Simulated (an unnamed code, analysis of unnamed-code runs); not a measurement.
# Si (Fd-3m): the host for defect calculations

Aim: the runs on the perfect crystal Si (Fd-3m) that a defect calculation needs first.

Calculated with the unnamed code; plane-wave PAW DFT, PBE; relaxation of the host's cell and atoms, in the first sound run; inputs show where later runs differ.

The experiments to compare with:

“Periodic corner holes on the Si(111)-7×7 surface can trap silver atoms” (2022, pmc:9142567) quotes from earlier work for Si, diamond cubic (bulk crystal): lattice constant a (cubic lattice parameter, quoted experimental value) 5.431 Å [literature experimental value quoted without source or temperature in the computational …].

For Si, diamond cubic (unstructured n-type silicon wafer, reference for black silicon, 300 K), “Enhanced near-infrared absorber: two-step fabricated structured black silicon and its device application” (2018, pmc:6179974) gives, by absorptance spectroscopy with Tauc analysis: band gap (indirect optical gap from Tauc plot of Kubelka-Munk function) 1.12 eV [Extrapolated Tauc tangent of Kubelka-Munk function at room temperature; phonon-assisted …].

This is a report of a sequence of runs, with most program output left out.

**1. The structure**

Symmetry: Fd-3m, No. 227, cubic system. Conventional cell: a = 5.433 Å, b = 5.433 Å, c = 5.433 Å, α = 90.00°, β = 90.00°, γ = 90.00°. Nearest to Si lie 4 Si at 2.35 Å.

**2. Host cell relaxation**

Cell and atoms are relaxed together, until forces and stress fall under their thresholds.

File cell/input.yaml:

```yaml
crystal:
  lattice:
    - [0.0, 2.7163948, 2.7163948]
    - [2.7163948, 0.0, 2.7163948]
    - [2.7163948, 2.7163948, 0.0]
  atoms:
    - { symbol: Si, position: [0.0, 0.0, 0.0] }
    - { symbol: Si, position: [0.25, 0.25, 0.25] }
basis:
  ecutwfc: 420
  xc_grid: 2
hamiltonian:
  xc: pbe
kpoints:
  mp_grid: { grid: [9, 9, 9] }
scf:
  occupations: { method: fixed }
  max_iter: 100
relax:
  f_tol: 0.005
  max_steps: 60
  cell: {}
output:
  forces: true
  stress: true
checkpoint:
  write: "../cell.run"
  compress: false
  write_wavefunctions: false
  write_every: 100000
```

The run is started by

```console
dft run input.yaml --threads 12 --pin off --max-ram 56524MiB --backend cuda --events-out ev --progress --plain --runs-dir out
```

It took 2.5 s on 1 × NVIDIA GB200 with 12 threads of Arm Neoverse V2, shared host; peak memory 1 GiB; 2.8 s of CPU time.

Relaxation path:

| step | energy less that of the first step (eV) | largest force component (eV/Å) | pressure (GPa) | volume (Å³) |
| --- | --- | --- | --- | --- |
| 1 | 0.0000 | 0.0000 | 1.91 | 40.09 |
| 2 | -0.0045 | 0.0000 | 0.46 | 40.71 |
| 3 | -0.0048 | 0.0000 | 0.01 | 40.91 |
| 4* | -0.0049 | 0.0000 | 0.02 | 40.91 |

Relaxation steps marked * repeat the geometry before them on a plane-wave basis chosen anew for their cell, so energy and pressure can jump there.

| conventional cell, symmetrised | before | after | change |
| --- | --- | --- | --- |
| a (Å) | 5.433 | 5.470 | +0.7 % |
| b (Å) | 5.433 | 5.470 | +0.7 % |
| c (Å) | 5.433 | 5.470 | +0.7 % |
| volume (Å³/atom) | 20.04 | 20.46 | +2.1 % |

Final coordinates:

```xyz
2
Lattice="0.0000 2.7349 2.7349 2.7349 0.0000 2.7349 2.7349 2.7349 0.0000" Properties=species:S:1:pos:R:3 pbc="T T T"
Si    0.0000    0.0000    0.0000
Si    1.3675    1.3675    1.3675
```

This step gave:

```
pressure : 0.02080 GPa
```

The relaxation ends with a pressure of 0.02 GPa.

**3. Dielectric tensors of the host**

The response to a uniform electric field gives the electronic dielectric tensor.

This step: plane-wave PAW DFPT, PBE; dielectric tensors, Born charges and zone-centre modes of the host (unnamed code).

File eps/input.yaml:

```yaml
crystal:
  lattice:
    - [0.0, 2.7349101877, 2.7349101877]
    - [2.7349101877, 0.0, 2.7349101877]
    - [2.7349101877, 2.7349101877, 0.0]
  atoms:
    - { symbol: Si, position: [0.0, 0.0, 0.0] }
    - { symbol: Si, position: [0.25, 0.25, 0.25] }
basis:
  ecutwfc: 420
hamiltonian:
  xc: pbe
kpoints:
  mp_grid: { grid: [8, 8, 8] }
scf:
  occupations: { method: fixed }
  max_iter: 100
phonons:
  method: dfpt
  dielectric: true
  rigid_motions: translations
```

Elapsed: 6.5 s, on 1 × NVIDIA GB200 with 12 threads; peak memory 1.6 GiB; 20 s of CPU time.

Electronic dielectric tensor:

```
12.98  0.00  0.00
 0.00 12.98  0.00
 0.00  0.00 12.98
```

Static dielectric tensor:

```
12.98  0.00  0.00
 0.00 12.98  0.00
 0.00  0.00 12.98
```

The electronic dielectric tensor is isotropic, 12.98. The static dielectric tensor is isotropic, 12.98.

**4. Primitive cell on a dense mesh**

A dense mesh gives the host's converged energy, against which the supercell's sampling is tested.

This step: plane-wave PAW DFT, PBE; single point of the host's primitive cell on a dense mesh (unnamed code).

File dense/input.yaml:

```yaml
crystal:
  lattice:
    - [0.0, 2.7349101877, 2.7349101877]
    - [2.7349101877, 0.0, 2.7349101877]
    - [2.7349101877, 2.7349101877, 0.0]
  atoms:
    - { symbol: Si, position: [0.0, 0.0, 0.0] }
    - { symbol: Si, position: [0.25, 0.25, 0.25] }
basis:
  ecutwfc: 420
  xc_grid: 2
hamiltonian:
  xc: pbe
kpoints:
  mp_grid: { grid: [9, 9, 9] }
scf:
  occupations: { method: fermi_dirac, width: 0.01 }
  max_iter: 80
```

Wall time 1.3 s (1 × NVIDIA GB200 with 12 threads); peak memory 1 GiB; 1.5 s of CPU time.

**5. Self-consistent run**

This step: plane-wave PAW DFT, PBE; single point of the defect-free supercell, a test of its k-points (unnamed code).

System of this step: Si (Fd-3m). The cell holds 216 atoms: 216 Si. Its edges and angles: a = 16.409 Å, b = 16.409 Å, c = 16.409 Å, α = 90.0°, β = 90.0°, γ = 90.0°.

File pristine.sampling/input.yaml:

```yaml
crystal:
  lattice:
    - [16.409461126, 0.0, 0.0]
    - [0.0, 16.409461126, 0.0]
    - [0.0, 0.0, 16.409461126]
  atoms:
    - { symbol: Si, position: [0.0, 0.0, 0.0] }
    - { symbol: Si, position: [0.0, 0.1666666667, 0.1666666667] }
    - { symbol: Si, position: [0.1666666667, 0.0, 0.1666666667] }
    - { symbol: Si, position: [0.1666666667, 0.1666666667, 0.0] }
    - { symbol: Si, position: [0.0833333333, 0.0833333333, 0.0833333333] }
    - { symbol: Si, position: [0.0833333333, 0.25, 0.25] }
    - { symbol: Si, position: [0.25, 0.0833333333, 0.25] }
    - { symbol: Si, position: [0.25, 0.25, 0.0833333333] }
    - { symbol: Si, position: [0.0, 0.0, 0.3333333333] }
    - { symbol: Si, position: [0.0, 0.1666666667, 0.5] }
    - { symbol: Si, position: [0.1666666667, 0.0, 0.5] }
    - { symbol: Si, position: [0.1666666667, 0.1666666667, 0.3333333333] }
    - { symbol: Si, position: [0.0833333333, 0.0833333333, 0.4166666667] }
    - { symbol: Si, position: [0.0833333333, 0.25, 0.5833333333] }
    - { symbol: Si, position: [0.25, 0.0833333333, 0.5833333333] }
    - { symbol: Si, position: [0.25, 0.25, 0.4166666667] }
    - { symbol: Si, position: [0.0, 0.0, 0.6666666667] }
    - { symbol: Si, position: [0.0, 0.1666666667, 0.8333333333] }
    - { symbol: Si, position: [0.1666666667, 0.0, 0.8333333333] }
    - { symbol: Si, position: [0.1666666667, 0.1666666667, 0.6666666667] }
    - { symbol: Si, position: [0.0833333333, 0.0833333333, 0.75] }
    - { symbol: Si, position: [0.0833333333, 0.25, 0.9166666667] }
    - { symbol: Si, position: [0.25, 0.0833333333, 0.9166666667] }
    - { symbol: Si, position: [0.25, 0.25, 0.75] }
    - { symbol: Si, position: [0.0, 0.3333333333, 0.0] }
    - { symbol: Si, position: [0.0, 0.5, 0.1666666667] }
    - { symbol: Si, position: [0.1666666667, 0.3333333333, 0.1666666667] }
    - { symbol: Si, position: [0.1666666667, 0.5, 0.0] }
    - { symbol: Si, position: [0.0833333333, 0.4166666667, 0.0833333333] }
    - { symbol: Si, position: [0.0833333333, 0.5833333333, 0.25] }
[... 180 atom lines left out ...]
    - { symbol: Si, position: [0.8333333333, 0.6666666667, 0.8333333333] }
    - { symbol: Si, position: [0.8333333333, 0.8333333333, 0.6666666667] }
    - { symbol: Si, position: [0.75, 0.75, 0.75] }
    - { symbol: Si, position: [0.75, 0.9166666667, 0.9166666667] }
    - { symbol: Si, position: [0.9166666667, 0.75, 0.9166666667] }
    - { symbol: Si, position: [0.9166666667, 0.9166666667, 0.75] }
basis:
  ecutwfc: 420
  xc_grid: 2
hamiltonian:
  xc: pbe
kpoints:
  mp_grid: { grid: [1, 1, 1] }
scf:
  occupations: { method: fermi_dirac, width: 0.01 }
  max_iter: 80
```

Run time: 3.1 s. Hardware: 1 × NVIDIA GB200 with 12 threads; peak memory 1.6 GiB; 4.9 s of CPU time.

This step gave:

- energy over dense mesh: 0.01379 eV/atom

**6. Outcome**

```json
{
 "primitive cell vectors, lengths": "3.868, 3.868, 3.868 Å",
 "electronic dielectric constant": "12.98",
 "static dielectric constant": "12.98",
 "gap on the k-mesh of the response run (PBE)": "0.65 eV",
 "energy an atom at the zone centre alone less that on the dense mesh": "0.014 eV"
}
```

In words: Step 2: The cell grew by 2.1 % in volume. The k-mesh can miss the band edges, so this gap is an upper bound at this level. All at zero temperature.

Comparison with the measured values:

```
                         quantity  measured              PBE
           lattice constant a (Å)     5.431   5.470 (+0.7 %)
band gap (gap on the k-mesh) (eV)      1.12  0.62 (-0.50 eV)
```

Measured values from pmc:9142567 (2022) and pmc:6179974 (2018).

Verdict: The lattice constant a is off by +0.7 %: fair agreement. The band gap is off by -0.50 eV. Local and semilocal functionals usually give gaps below the measured ones. The computed gap is read on a k-mesh, which can miss the band edges. An optical gap can lie under the band gap by the exciton's binding. Zero-point and thermal motion shift the measured gap. The grades are ours: good and fair within 0.7 and 1.5 % for the lattice constant a. For lattice constants the calculation has a static lattice, without zero-point motion or thermal expansion. As a rule both would widen the computed cell, so the excess over experiment is if anything larger than shown.

[Logs are printed without paths, hosts, clocks, repeated set-up lines and the standing remarks that a program may print on its own settings, such as how far it seeks lower states.]

[Hosts, paths, dates, database ids (printed as entryN), source tags and the programs' standing remarks are cut or masked in the printed files.]

[Runs of the host that timed out are not shown.]

[For some hosts the program warned that the k-mesh of the response run may be too coarse for force constants and the static dielectric constant; such warnings are not always shown.]

[The program warned that the k-mesh of a response run behind this text may be too coarse: force constants, and the static dielectric constant and all else formed from them, are not shown converged.]
